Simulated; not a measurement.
# InAs (F-43m) under uniaxial strain along [110], part 2 of 2

Wanted: the shifts of the zone-centre modes of InAs (F-43m) with strain.

DFT LDA, scalar-relativistic, plane waves, PAW; PAW set soft_1.

So far, highest optical mode at the zone centre (no LO-TO term) (cm⁻¹): step 4 (modes at rest) 215.

The database entry behind the starting cell differs from later determinations by our own check (about 0.4 % short), so it need not match the best structure at ambient conditions.

### 5. Relaxation of a member: uniaxial strain of +4 % along [110]

The cell takes a uniaxial strain of +4 % along [110]. The strained length and the angles are held, while the rest of the cell and the atoms relax.

input.yaml

```yaml
crystal:
  lattice:
    - [0.0603245095, 3.0729762977, 2.9608011864]
    - [3.0729762977, 0.0603245095, 2.9608011864]
    - [3.1333008072, 3.1333008072, 0.0]
  atoms:
    - { symbol: As, position: [0.7525201373, 0.7525201373, 0.7474479039] }
    - { symbol: In, position: [-0.0025201373, -0.0025201373, 0.0025520961] }
  conventional_axes: [[0, 0, 1], [1, -1, 0], [1, 1, -1]]
kpoints:
  mp_grid: { grid: [12, 12, 12], shift: [0.5, 0.5, 0.5] }
hamiltonian:
  xc: lda
  pseudopotentials: { kind: paw, paw: { folder: soft_1 }, xc_functional: pbe }
scf:
  occupations: { method: gaussian, width: 0.015 }
output:
  forces: true
  stress: true
  eigenvalues: true
relax:
  adjacent_minimum: "off"
  f_tol: 0.001
  max_steps: 60
  cell: { stress_tol: 0.01, fix: [a, angles] }
```

Run with:

```console
dft run input.yaml --threads 4 --pin off --max-ram 10240MiB --backend cpu --events-out ev --progress --plain --runs-dir out
```

Numbers of over 12 decimals in the logs are rounded to 6 here.

What it wrote:

```text
[...]
Crystal: 2 atoms, lattice volume = 55.897 Å³
Basis set: ecut = 420 eV, 1093 PW (Γ)
Bands: 18, of which v1, the nominal top of the filled ones, is band 14 counted from 1 (13 counted from 0)
Symmetry: 2 space group operations
[...]
k-points: 468 of 1728 (time reversal used)
[...]
k-point 467: bands = [... 10 lower, -3.1645, 1.4804, 5.7840, 6.3513, 8.7786, 11.7291, 12.2460, 14.1512]
--- Relaxed structure (4 steps of the walk, 4 accepted, 1 SCFs on fresh bases) ---
[...]
cell:  # Å, volume = 55.5617 Å³
    - [0.060184, 3.073117, 2.942753]
    - [3.073117, 0.060184, 2.942753]
    - [3.1333008072, 3.1333008072, 0.0]
  atoms:
    - { symbol: As, position: [0.753345, 0.753345, 0.746624] }
    - { symbol: In, position: [-0.00334498, -0.00334498, 0.00337567] }
[key lines of the parts left out:]
SCF converged after 5 iterations
Free energy (F): -10231.283062 eV
Fermi energy:    7.455357 eV
P = ⅓ Tr σ = -0.9487 GPa (-9.487 kbar)
```

Run time: 61 s. Hardware: 4 threads of Arm Neoverse V1, shared host; peak memory 0.78 GiB.

Relaxation path:

| step | energy less that of the first step (eV) | largest force component (eV/Å) | pressure (GPa) | volume (Å³) |
| --- | --- | --- | --- | --- |
| 1 | 0.0000 | 0.0637 | -1.24 | 55.90 |
| 2 | -0.0007 | 0.0340 | -0.87 | 55.47 |
| 3 | -0.0008 | 0.0016 | -0.95 | 55.56 |
| 4 | -0.0008 | 0.0001 | -0.95 | 55.56 |
| 5* | -0.0008 | 0.0001 | -0.95 | 55.56 |

Relaxation steps marked * repeat the geometry before them on a plane-wave basis chosen anew for their cell, so energy and pressure can jump there.

The run keeps the 2 symmetry operations that it works with, so distortions that break them were not tested.

| conventional cell, symmetrised | before | after | change |
| --- | --- | --- | --- |
| a (Å) | 4.261 | 4.261 | +0.0 % |
| b (Å) | 4.431 | 4.431 | +0.0 % |
| c (Å) | 5.922 | 5.886 | -0.6 % |
| volume (Å³/atom) | 27.95 | 27.78 | -0.6 % |

The relaxed structure:

```xyz
2
Lattice="0.0602 3.0731 2.9428 3.0731 0.0602 2.9428 3.1333 3.1333 0.0000" Properties=species:S:1:pos:R:3 pbc="T T T"
As    4.6999    4.6999    4.4338
In    0.0001    0.0001   -0.0197
```

This step gave:

| Item | Value |
| --- | --- |
| pressure | -0.9487 GPa |
| gap on the k-mesh | 0.2687 eV |
| volume per atom | 27.78 Å³ |

The largest force component left is 0.14 meV/Å.

### 6. Modes of this member: uniaxial strain of +4 % along [110]

The zone-centre modes follow for uniaxial strain of +4 % along [110].

input.yaml, the sections that differ from step 5:

```yaml
crystal:
  lattice:
    - [0.0601836408, 3.0731171664, 2.9427527035]
    - [3.0731171664, 0.0601836408, 2.9427527035]
    - [3.1333008072, 3.1333008072, 0.0]
  atoms:
    - { symbol: As, position: [0.7533449788, 0.7533449788, 0.7466243274] }
    - { symbol: In, position: [-0.0033449788, -0.0033449788, 0.0033756726] }
output:
  eigenvalues: true
phonons:
  method: dfpt
# kpoints, hamiltonian, scf: as in step 5
# relax: removed
```

What it wrote:

```text
[...]
Crystal: 2 atoms, lattice volume = 55.562 Å³
Basis set: ecut = 420 eV, 1081 PW (Γ), exchange–correlation on 60×60×60 points (8 copies of the dense FFT grid, shifted against one another)
Bands: 18, of which v1, the nominal top of the filled ones, is band 14 counted from 1 (13 counted from 0)
Symmetry: 2 space group operations
k-points: 864 of 1728 (irreducible under 1 space group operation, time reversal used)
[...]
SCF iter   1: F=—  HF=-10231.407672 eV  |F-HF|=—  |Δ(HF+E_count)|=         —  Δρ=2.74e-2  dr2=3.73e-1  ethr=3.10e-3  ⟨swp⟩=6.0  Hψ=78244  notcnv=0
[...]
SCF iter  10: F=-10231.283063 eV  HF=-10231.283063 eV  |F-HF|=0.00e0  |Δ(HF+E_count)|=  7.28e-12  Δρ=5.85e-8  dr2=6.38e-13  ethr=1.00e-12  ⟨swp⟩=5.8  Hψ=68167  notcnv=0
SCF 1 converged in 10 iterations: F = -10231.283063 eV  dr2 = 6.38e-13
[...]
SCF converged after 10 iterations
Free energy (F): -10231.283063 eV
[...]
Internal energy: -10231.283063 eV  (E = F + TS)
E sigma→0 (E₀):  -10231.283063 eV
Fermi energy:    7.455357 eV
[...]
--- Band table (eV; the first three rows and the last of 864) ---
  k-point 0: bands = [... 10 lower, -4.5887, 6.3884, 7.2642, 7.3210, 7.5897, 11.0050, 11.1294, 11.3852]
  k-point 1: bands = [... 10 lower, -4.5003, 5.5064, 7.0836, 7.2625, 8.2044, 11.0603, 11.4171, 11.4590]
  k-point 2: bands = [... 10 lower, -4.2829, 4.3743, 6.7724, 7.0501, 8.6259, 11.4734, 11.6882, 11.7966]
  k-point 863: bands = [... 10 lower, -3.0826, 1.5397, 5.9183, 6.3513, 8.0438, 11.6436, 12.0616, 14.0243]
[...]
k mesh reduced under 1 symmetry operation, with k and −k counted as one. Each operation leaves every solved perturbation unchanged. A smaller set is not used because it would not reduce the number of displacements times k-points to solve
  ASR residual: 8.556e-5 → 0.000e0 eV/Å²; symmetrization residual: 2.184e-5 eV/Å²
  ASR residual per site (eV/Å²): 6.57e-5 8.56e-5
  Γ frequencies (cm⁻¹): 0.00 0.00 0.00 206.43 208.14 214.66
[...]
```

Elapsed: 1.8 min, on 4 threads; peak memory 2.5 GiB; 7 min of CPU time.

Numbers from this step:

```yaml
sum_rule_residual_before_enforcement: 8.56e-5 eV/Å²
highest_optical_mode_at_the_zone_centre_no_lo_to_term: 214.7 cm⁻¹
lowest_optical_zone_centre_mode: 206.4 cm⁻¹
```

Patterns of degenerate modes are one choice out of their space. The modes at Γ (shares of kinetic energy by element, %):

| mode | frequency (cm⁻¹) | As % | In % |
| --- | --- | --- | --- |
| 1 | 0.0 | 39 | 61 |
| 2 | 0.0 | 39 | 61 |
| 3 | 0.0 | 39 | 61 |
| 4 | 206.4 | 61 | 39 |
| 5 | 208.1 | 61 | 39 |
| 6 | 214.7 | 61 | 39 |

Without the LO-TO term the lowest optical mode is real, 206 cm⁻¹, and the highest lies at 214.7 cm⁻¹.

### 7. A member of the series: uniaxial strain of -4 % along [110]

The cell takes a uniaxial strain of -4 % along [110]. The strained length and the angles are held, while the rest of the cell and the atoms relax.

input.yaml, the sections that differ from step 6:

```yaml
crystal:
  lattice:
    - [-0.0617024536, 2.9539801218, 3.0614266209]
    - [2.9539801218, -0.0617024536, 3.0614266209]
    - [2.8922776681, 2.8922776681, 0.0]
  atoms:
    - { symbol: As, position: [0.7473058788, 0.7473058788, 0.7526785462] }
    - { symbol: In, position: [0.0026941212, 0.0026941212, -0.0026785462] }
  conventional_axes: [[0, 0, 1], [1, -1, 0], [1, 1, -1]]
output:
  forces: true
  stress: true
  eigenvalues: true
relax:
  adjacent_minimum: "off"
  f_tol: 0.001
  max_steps: 60
  cell: { stress_tol: 0.01, fix: [a, angles] }
# kpoints, hamiltonian, scf: as in step 6
# phonons: removed
```

What it wrote:

```text
[...]
Crystal: 2 atoms, lattice volume = 53.405 Å³
Basis set: ecut = 420 eV, 1027 PW (Γ)
Bands: 18, of which v1, the nominal top of the filled ones, is band 14 counted from 1 (13 counted from 0)
Symmetry: 2 space group operations
[...]
k-points: 468 of 1728 (time reversal used)
[...]
--- Relaxed structure (3 steps of the walk, 3 accepted, 1 SCFs on fresh bases) ---
[...]
cell:  # Å, volume = 53.7008 Å³
    - [-0.062198, 2.954475, 3.077391]
    - [2.954475, -0.062198, 3.077391]
    - [2.8922776681, 2.8922776681, 2.4633002191060747e-13]
  atoms:
    - { symbol: As, position: [0.746400, 0.746400, 0.753589] }
    - { symbol: In, position: [0.00360048, 0.00360048, -0.00358908] }
[key lines of the parts left out:]
SCF converged after 6 iterations
Free energy (F): -10231.280426 eV
Fermi energy:    7.984642 eV
P = ⅓ Tr σ = 1.1009 GPa (11.009 kbar)
```

Elapsed: 50 s, on 4 threads; peak memory 0.76 GiB.

The steps of the relaxation:

| step | energy less that of the first step (eV) | largest force component (eV/Å) | pressure (GPa) | volume (Å³) |
| --- | --- | --- | --- | --- |
| 1 | 0.0000 | 0.0965 | 1.50 | 53.40 |
| 2 | -0.0009 | 0.0268 | 1.01 | 53.77 |
| 3 | -0.0010 | 0.0004 | 1.10 | 53.70 |
| 4* | -0.0010 | 0.0005 | 1.10 | 53.70 |

Relaxation steps marked * repeat the geometry before them on a plane-wave basis chosen anew for their cell, so energy and pressure can jump there.

Forces are held to the 2 operations that the run works with; a distortion that breaks them can't arise in this run.

| conventional cell, symmetrised | before | after | change |
| --- | --- | --- | --- |
| a (Å) | 4.090 | 4.090 | -0.0 % |
| b (Å) | 4.265 | 4.266 | +0.0 % |
| c (Å) | 6.123 | 6.155 | +0.5 % |
| volume (Å³/atom) | 26.70 | 26.85 | +0.6 % |

The relaxed structure:

```cif
data_structure
_symmetry_space_group_name_H-M 'P 1'
_symmetry_Int_Tables_number 1
_cell_length_a 4.2665
_cell_length_b 4.2665
_cell_length_c 4.0903
_cell_angle_alpha 61.357
_cell_angle_beta 61.357
_cell_angle_gamma 59.995
_cell_volume 53.70
loop_
_atom_site_label
_atom_site_type_symbol
_atom_site_fract_x
_atom_site_fract_y
_atom_site_fract_z
_atom_site_occupancy
As1 As 0.74640 0.74640 0.75359 1
In2 In 0.00360 0.00360 0.99641 1
```

Numbers from this step:

* pressure: 1.101 GPa
* gap on the k-mesh: 0.4070 eV
* volume per atom: 26.85 Å³

The largest force component left is 0.46 meV/Å.

### 8. Modes of this member: uniaxial strain of -4 % along [110]

The zone-centre modes follow for uniaxial strain of -4 % along [110].

input.yaml, the sections that differ from step 7:

```yaml
crystal:
  lattice:
    - [-0.0621976159, 2.9544752841, 3.0773911811]
    - [2.9544752841, -0.0621976159, 3.0773911811]
    - [2.8922776681, 2.8922776681, 0.0]
  atoms:
    - { symbol: As, position: [0.7463995155, 0.7463995155, 0.7535890808] }
    - { symbol: In, position: [0.0036004845, 0.0036004845, -0.0035890808] }
output:
  eigenvalues: true
phonons:
  method: dfpt
# kpoints, hamiltonian, scf: as in step 7
# relax: removed
```

What it wrote:

```text
[...]
Crystal: 2 atoms, lattice volume = 53.701 Å³
Basis set: ecut = 420 eV, 1039 PW (Γ), exchange–correlation on 60×60×60 points (8 copies of the dense FFT grid, shifted against one another)
Bands: 18, of which v1, the nominal top of the filled ones, is band 14 counted from 1 (13 counted from 0)
Symmetry: 2 space group operations
k-points: 864 of 1728 (irreducible under 1 space group operation, time reversal used)
[...]
k-point 1: bands = [... 10 lower, -4.2428, 6.2346, 7.3583, 7.5987, 8.6934, 11.5106, 11.5356, 12.2466]
  k-point 2: bands = [... 10 lower, -3.9858, 5.0160, 7.0753, 7.4051, 8.9340, 11.6838, 11.8475, 12.7719]
  k-point 863: bands = [... 10 lower, -2.8645, 1.7204, 6.4944, 6.8987, 8.8985, 12.4306, 12.6119, 14.6444]
[...]
ASR residual: 4.409e-5 → 0.000e0 eV/Å²; symmetrization residual: 2.121e-5 eV/Å²
  ASR residual per site (eV/Å²): 2.14e-5 4.41e-5
  Γ frequencies (cm⁻¹): 0.00 0.00 0.00 216.64 219.31 222.71
[...]
[key lines of the parts left out:]
SCF converged after 10 iterations
Free energy (F): -10231.280427 eV
Fermi energy:    7.984641 eV
```

Run time: 1.9 min. Hardware: 4 threads; peak memory 2.4 GiB.

Numbers from this step:

```
sum-rule residual before enforcement                    : 4.41e-5 eV/Å²
highest optical mode at the zone centre (no LO-TO term) : 222.7 cm⁻¹
lowest optical zone-centre mode                         : 216.6 cm⁻¹
```

Patterns of degenerate modes are one choice out of their space. The modes at Γ (shares of kinetic energy by element, %):

| mode | frequency (cm⁻¹) | As % | In % |
| --- | --- | --- | --- |
| 1 | 0.0 | 39 | 61 |
| 2 | 0.0 | 39 | 61 |
| 3 | 0.0 | 39 | 61 |
| 4 | 216.6 | 61 | 39 |
| 5 | 219.3 | 61 | 39 |
| 6 | 222.7 | 61 | 39 |

Without the LO-TO term the lowest optical mode is real, 217 cm⁻¹, and the highest lies at 222.7 cm⁻¹.

Between step 4 and this run (strain -4 %) the value for the highest optical mode at the zone centre (no LO-TO term) moves from 215 cm⁻¹ to 223 cm⁻¹ (+3 %).

### 9. The series together

The members are set side by side, also those not shown above.

Stress is positive in compression; energies are extrapolated to zero smearing, and E0 is that at rest; the edges not held and the atoms are relaxed in each cell; all runs use 12×12×12 k points and Gaussian smearing of 0.015 eV. State of the crystal along the series:

| strain (%) | stress along the axis (GPa) | free strain along [-110] (%) | free strain along [001] (%) | E - E0 (meV/atom) |
| --- | --- | --- | --- | --- |
| -4 | 3.304 | 0.1289 | 2.144 | 11.16 |
| -3 | 2.434 | 0.09603 | 1.614 | 6.171 |
| -2 | 1.591 | 0.04898 | 1.096 | 2.692 |
| -1 | 0.7795 | 0.02871 | 0.5472 | 0.6573 |
| 0 | -0.006375 | 0 | 0 | 0 |
| 1 | -0.7626 | -0.004177 | -0.5623 | 0.6561 |
| 2 | -1.487 | -0.007583 | -1.138 | 2.558 |
| 3 | -2.181 | -0.004562 | -1.726 | 5.642 |
| 4 | -2.843 | 0.004789 | -2.325 | 9.841 |

Optical modes are counted from below at rest and tracked from member to member by their patterns, and modes that stay within 0.3 cm⁻¹ of each other stand once; labels, where given, are those at rest; the edges not held and the atoms are relaxed in each cell; all runs use 12×12×12 k points and Gaussian smearing of 0.015 eV. Optical modes along the series:

| strain (%) | optical mode 1, moving along [001] (cm⁻¹) | optical mode 2, moving along [110] (cm⁻¹) | optical mode 3, moving along [-110] (cm⁻¹) |
| --- | --- | --- | --- |
| -4 | 222.7 | 219.3 | 216.6 |
| -3 | 220.8 | 218.8 | 216.2 |
| -2 | 218.9 | 217.9 | 215.8 |
| -1 | 217.1 | 216.7 | 215.5 |
| 0 | 215.2 | 215.3 | 215.2 |
| 1 | 213.4 | 213.5 | 215 |
| 2 | 211.6 | 211.4 | 214.8 |
| 3 | 209.9 | 209.1 | 214.7 |
| 4 | 208.1 | 206.4 | 214.7 |

Value and slope at zero strain of a cubic (a lower polynomial where under five rows exist) through the rows within 2 % of rest. Slopes at rest:

| mode | frequency (cm⁻¹) | shift per percent of strain (cm⁻¹) | shift per GPa of compressive stress (cm⁻¹) |
| --- | --- | --- | --- |
| optical mode 1, moving along [001] | 215.2 | -1.84 | 2.39 |
| optical mode 2, moving along [110] | 215.3 | -1.62 | 2.1 |
| optical mode 3, moving along [-110] | 215.2 | -0.25 | 0.32 |

### 10. Results

```
members                                                          : 9
highest optical mode at the zone centre (no LO-TO term), at rest : 215.3 cm⁻¹
Young’s modulus along [110]                                      : 77.2 GPa
optical mode 1, moving along [001], shift per percent            : -1.84 cm⁻¹
optical mode 2, moving along [110], shift per percent            : -1.62 cm⁻¹
optical mode 3, moving along [-110], shift per percent           : -0.25 cm⁻¹
```

In words: The stress changes by 0.77 GPa for each percent, a Young’s modulus of 77 GPa along [110]. For each percent the free edges respond with -0.02 % along [-110] and -0.55 % along [001]. The strain lowers the symmetry: the level at 215.2 cm⁻¹ splits, into 222.7, 219.3 and 216.6 cm⁻¹ at -4 %. The fastest shift in the table of slopes is -1.8 cm⁻¹ for each percent (optical mode 1, moving along [001]), or 2.4 cm⁻¹ for each GPa of compressive stress. For small strain, the measured shift of a line that Raman or infrared light can see, divided by its slope, estimates the stress, if the state of stress is of this kind. These are harmonic frequencies at zero temperature: anharmonic shifts, linewidths and thermal expansion are left out. The PAW files were made for PBE; the program adapts parts of them to the functional of the run, but their partial waves stay those of PBE, an approximation that was not tested in this session. Only the zone centre was solved, so an instability at another wavevector cannot show here. The k mesh is shifted off Γ, so the gap on the mesh misses a band edge that lies there. The shift also lowers the symmetry that the program can use, which splits degenerate modes slightly; labels are left out.

[Logs are printed without paths, hosts, clocks, repeated set-up lines and the standing remarks that a program may print on its own settings, such as how far it seeks lower states.]

[Hosts, paths, dates, database ids (printed as entryN), source tags and the programs' standing remarks are cut or masked in the printed files.]
